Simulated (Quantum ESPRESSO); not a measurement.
**NaCrO2: parallel and opposed starts**

Aim: find out which collinear order of NaCrO2 costs least.

Method: LDA with U = 3.5 eV on Cr d (ortho-atomic projectors); plane waves with GBRV 1.5 LDA potentials, no spin-orbit coupling, in Quantum ESPRESSO 7.5.

This is a report of a sequence of runs, with most program output left out.

## 1. The structure

It takes space group R-3m (No. 166, trigonal). The conventional cell has a = 2.973 Å, b = 2.973 Å, c = 15.965 Å, α = 90.00°, β = 90.00°, γ = 120.00°. Nearest to Na lie 6 O at 2.35 Å. Nearest to Cr lie 6 O at 2.01 Å. O has 3 Cr at 2.01 Å and 3 Na at 2.35 Å nearest. Farther neighbours and most contacts between anions are not listed.

Structure file:

```cif
data_structure
_symmetry_space_group_name_H-M 'R-3m:H'
_symmetry_Int_Tables_number 166
_cell_length_a 2.9725
_cell_length_b 2.9725
_cell_length_c 15.9654
_cell_angle_alpha 90.000
_cell_angle_beta 90.000
_cell_angle_gamma 120.000
_cell_volume 122.17
loop_
_atom_site_label
_atom_site_type_symbol
_atom_site_symmetry_multiplicity
_atom_site_Wyckoff_symbol
_atom_site_fract_x
_atom_site_fract_y
_atom_site_fract_z
_atom_site_occupancy
Na1 Na 3 b 0.66667 0.33333 0.83333 1
Cr1 Cr 3 a 0.00000 0.00000 0.00000 1
O1 O 6 c 0.33333 0.66667 0.93386 1
```

The cell comes from Materials Project 2023-11-01, a database of computed structures, and need not be the stable phase.

## 2. Run 1, typed as ferro +

The signs are those of the starting moments on the seeded atoms, the atoms that are given a moment.

Input file pw.in:

```
&CONTROL
  calculation = 'scf'
  prefix = 'pwscf'
  outdir = './tmp'
  pseudo_dir = './pseudo'
  disk_io = 'nowf'
/
&SYSTEM
  ibrav = 0
  nat = 4
  ntyp = 3
  ecutwfc = 40
  ecutrho = 280
  nbnd = 27
  occupations = 'smearing'
  smearing = 'fd'
  degauss = 0.00367493
  nspin = 2
  starting_magnetization(1) = 0
  starting_magnetization(2) = 0.2143
  starting_magnetization(3) = 0
/
&ELECTRONS
  conv_thr = 8d-09
  electron_maxstep = 150
  mixing_beta = 0.3
/
ATOMIC_SPECIES
Na     22.9898 na_lda_v1.5.uspp.F.UPF
Cr     51.9961 cr_lda_v1.5.uspp.F.UPF
O      15.9990 o_lda_v1.2.uspp.F.UPF
CELL_PARAMETERS angstrom
   1.4862500000    0.8580870000    5.3218000000
  -1.4862500000    0.8580870000    5.3218000000
   0.0000000000   -1.7161740000    5.3218000000
ATOMIC_POSITIONS crystal
Na      0.5000000000    0.5000000000    0.5000000000
Cr      0.0000000000    0.0000000000    0.0000000000
O       0.2671962800    0.2671962800    0.2671962800
O       0.7328037200    0.7328037200    0.7328037200
K_POINTS automatic
8 8 8 0 0 0
HUBBARD {ortho-atomic}
U Cr-3d 3.5000
```

Started as:

```bash
OMP_NUM_THREADS=1 mpirun -n 4 pw.x -nk 4 -in pw.in > pw.out
```

Wall time 38 s (4 MPI ranks of Intel Xeon Platinum 8488C (Sapphire Rapids), shared host); peak memory 0.48 GiB.

Spin moment in the atom's sphere by atom:

```tsv
atom	spin moment in the atom's sphere (μB)
Na1	0.00
Cr2	2.52
O3	-0.02
O4	-0.02
```

Read from the output:

```yaml
smearing_term_ts: 1.36e-11 eV
magnetization: 3 μB
absolute_magnetization: 3.152 μB
final_state: ferromagnetic
```

## 3. Run 2 (antiferro q=(1/2,1/2,1/2) +−)

The cell is doubled to 8 atoms to hold this order. The wavevector q is in fractions of the reciprocal vectors of the crystal's primitive cell, as the cells of these inputs are built from it; moments change sign between cells as cos(2π q·R).

Input file pw.in:

```
&CONTROL
  calculation = 'scf'
  prefix = 'pwscf'
  outdir = './tmp'
  pseudo_dir = './pseudo'
  disk_io = 'nowf'
/
&SYSTEM
  ibrav = 0
  nat = 8
  ntyp = 4
  ecutwfc = 40
  ecutrho = 280
  nbnd = 47
  occupations = 'smearing'
  smearing = 'fd'
  degauss = 0.00367493
  nspin = 2
  starting_magnetization(1) = 0
  starting_magnetization(2) = 0.2143
  starting_magnetization(3) = -0.2143
  starting_magnetization(4) = 0
/
&ELECTRONS
  conv_thr = 1.6d-08
  electron_maxstep = 150
  mixing_beta = 0.3
/
ATOMIC_SPECIES
Na     22.9898 na_lda_v1.5.uspp.F.UPF
Cr1    51.9961 cr_lda_v1.5.uspp.F.UPF
Cr2    51.9961 cr_lda_v1.5.uspp.F.UPF
O      15.9990 o_lda_v1.2.uspp.F.UPF
CELL_PARAMETERS angstrom
   2.9725000000    1.7161740000   10.6436000000
   0.0000000000    1.7161740000   10.6436000000
   1.4862500000   -0.8580870000   10.6436000000
ATOMIC_POSITIONS crystal
Na      0.7500000000    0.5000000000    0.5000000000
Na      0.2500000000    0.5000000000    0.5000000000
Cr1     0.0000000000    0.0000000000    0.0000000000
Cr2     0.5000000000    0.0000000000    0.0000000000
O       0.8664018600    0.2671962800    0.2671962800
O       0.3664018600    0.2671962800    0.2671962800
O       0.6335981400    0.7328037200    0.7328037200
O       0.1335981400    0.7328037200    0.7328037200
K_POINTS automatic
4 8 8 0 0 0
HUBBARD {ortho-atomic}
U Cr1-3d 3.5000
U Cr2-3d 3.5000
```

It took 4.2 min on 4 MPI ranks; peak memory 1.4 GiB.

Spin moment in the atom's sphere by atom:

```tsv
atom	spin moment in the atom's sphere (μB)
Na1	0.00
Na2	0.00
Cr3	2.52
Cr4	-2.52
O5	0.02
O6	-0.02
O7	-0.02
O8	0.02
```

Numbers from this step:

```yaml
smearing_term_ts: 4.91e-14 eV
magnetization: 0 μB
absolute_magnetization: 6.294 μB
final_state: antiferromagnetic
```

## 4. Start 3: antiferro q=(0,0,1/2) +−

The cell is doubled to 8 atoms to hold this order.

Input file pw.in:

```
&CONTROL
  calculation = 'scf'
  prefix = 'pwscf'
  outdir = './tmp'
  pseudo_dir = './pseudo'
  disk_io = 'nowf'
/
&SYSTEM
  ibrav = 0
  nat = 8
  ntyp = 4
  ecutwfc = 40
  ecutrho = 280
  nbnd = 47
  occupations = 'smearing'
  smearing = 'fd'
  degauss = 0.00367493
  nspin = 2
  starting_magnetization(1) = 0
  starting_magnetization(2) = 0.2143
  starting_magnetization(3) = -0.2143
  starting_magnetization(4) = 0
/
&ELECTRONS
  conv_thr = 1.6d-08
  electron_maxstep = 150
  mixing_beta = 0.3
/
ATOMIC_SPECIES
Na     22.9898 na_lda_v1.5.uspp.F.UPF
Cr1    51.9961 cr_lda_v1.5.uspp.F.UPF
Cr2    51.9961 cr_lda_v1.5.uspp.F.UPF
O      15.9990 o_lda_v1.2.uspp.F.UPF
CELL_PARAMETERS angstrom
   1.4862500000    0.8580870000    5.3218000000
  -1.4862500000    0.8580870000    5.3218000000
   0.0000000000   -3.4323480000   10.6436000000
ATOMIC_POSITIONS crystal
Na      0.5000000000    0.5000000000    0.2500000000
Na      0.5000000000    0.5000000000    0.7500000000
Cr1     0.0000000000    0.0000000000    0.0000000000
Cr2     0.0000000000    0.0000000000    0.5000000000
O       0.2671962800    0.2671962800    0.1335981400
O       0.2671962800    0.2671962800    0.6335981400
O       0.7328037200    0.7328037200    0.3664018600
O       0.7328037200    0.7328037200    0.8664018600
K_POINTS automatic
8 8 4 0 0 0
HUBBARD {ortho-atomic}
U Cr1-3d 3.5000
U Cr2-3d 3.5000
```

Wall time 3.3 min (4 MPI ranks); peak memory 0.92 GiB; 13 min of CPU time.

Spin moment in the atom's sphere by atom:

```tsv
atom	spin moment in the atom's sphere (μB)
Na1	0.00
Na2	0.00
Cr3	2.48
Cr4	-2.48
O5	0.00
O6	0.00
O7	0.00
O8	0.00
```

Read from the output:

```yaml
smearing_term_ts: 1.02e-13 eV
magnetization: 0 μB
absolute_magnetization: 6.267 μB
final_state: antiferromagnetic
```

## 5. Energies of the orders

An order is kept where moments of 0.15 μB or more survive with the typed signs; meshes match where a doubled cell samples the same k points as the first cell.

Orders:

```tsv
start	final state	typed order kept	energy over the lowest (meV a seeded atom)	largest site moment (μB)	net moment (μB a cell of the first run)	mesh matched	CPU time (s)
ferro +	ferromagnetic	yes	9.296	2.516	3	yes	151.5
antiferro q=(1/2,1/2,1/2) +-	antiferromagnetic	yes	9.438	2.516	0	yes	1000
antiferro q=(0,0,1/2) +-	antiferromagnetic	yes	0	2.477	0	yes	782.8
```

## 6. Energy mapping

E = −Σ J e·e over ordered pairs of unit vectors, so each pair counts twice. As many shells are taken as there are differences of energy, so the couplings are solved for and no residual tests the model; further shells are folded in, and shells whose pairs keep their relative signs in all orders cancel and are not probed. Couplings from the energies:

```tsv
pair	distance (Å)	neighbours an atom	J (meV)
Cr-Cr	2.973	6	-1.168
Cr-Cr	5.592	6	0.01176
```

## 7. Occupations of the corrected shells in the lowest state

Occupations of the Hubbard shells:

```tsv
block	type	shell	spin	electrons	occupation numbers
3	Cr1	3d	up	3.591	0.303 0.319 0.988 0.989 0.991
3	Cr1	3d	down	0.599	0.062 0.064 0.066 0.200 0.207
4	Cr2	3d	up	0.599	0.062 0.064 0.066 0.200 0.207
4	Cr2	3d	down	3.591	0.303 0.319 0.988 0.989 0.991
```

## 8. What came out

| Property | Result |
| --- | --- |
| lowest state found | antiferromagnetic (from antiferro q=(0,0,1/2) +-) |
| largest site moment | 2.48 μB |
| next state with moments | ferromagnetic, 9.30 meV a seeded atom higher |
| J of the weightiest shell (Cr-Cr, 2.97 Å; E = −Σ J e·e, ordered pairs) | -1.17 meV |

**Reading.** The largest moment changes by 1.5 % between the kept orders, as for well localised moments. This is the lowest of 3 collinear or spinless starts, no proof of the ground state.

[Logs and program files are shortened in this print: banners, set-up blocks, solver, clock and traceback lines can be left out without a mark of their own.]

[Logs are printed without paths, hosts, clocks, repeated set-up lines and the standing remarks that a program may print on its own settings, such as how far it seeks lower states.]

[Hosts, paths, dates, database ids (printed as entryN), source tags and the programs' standing remarks are cut or masked in the printed files.]

[Where a cell is said to come from a database of computed structures, the database is the Materials Project.]
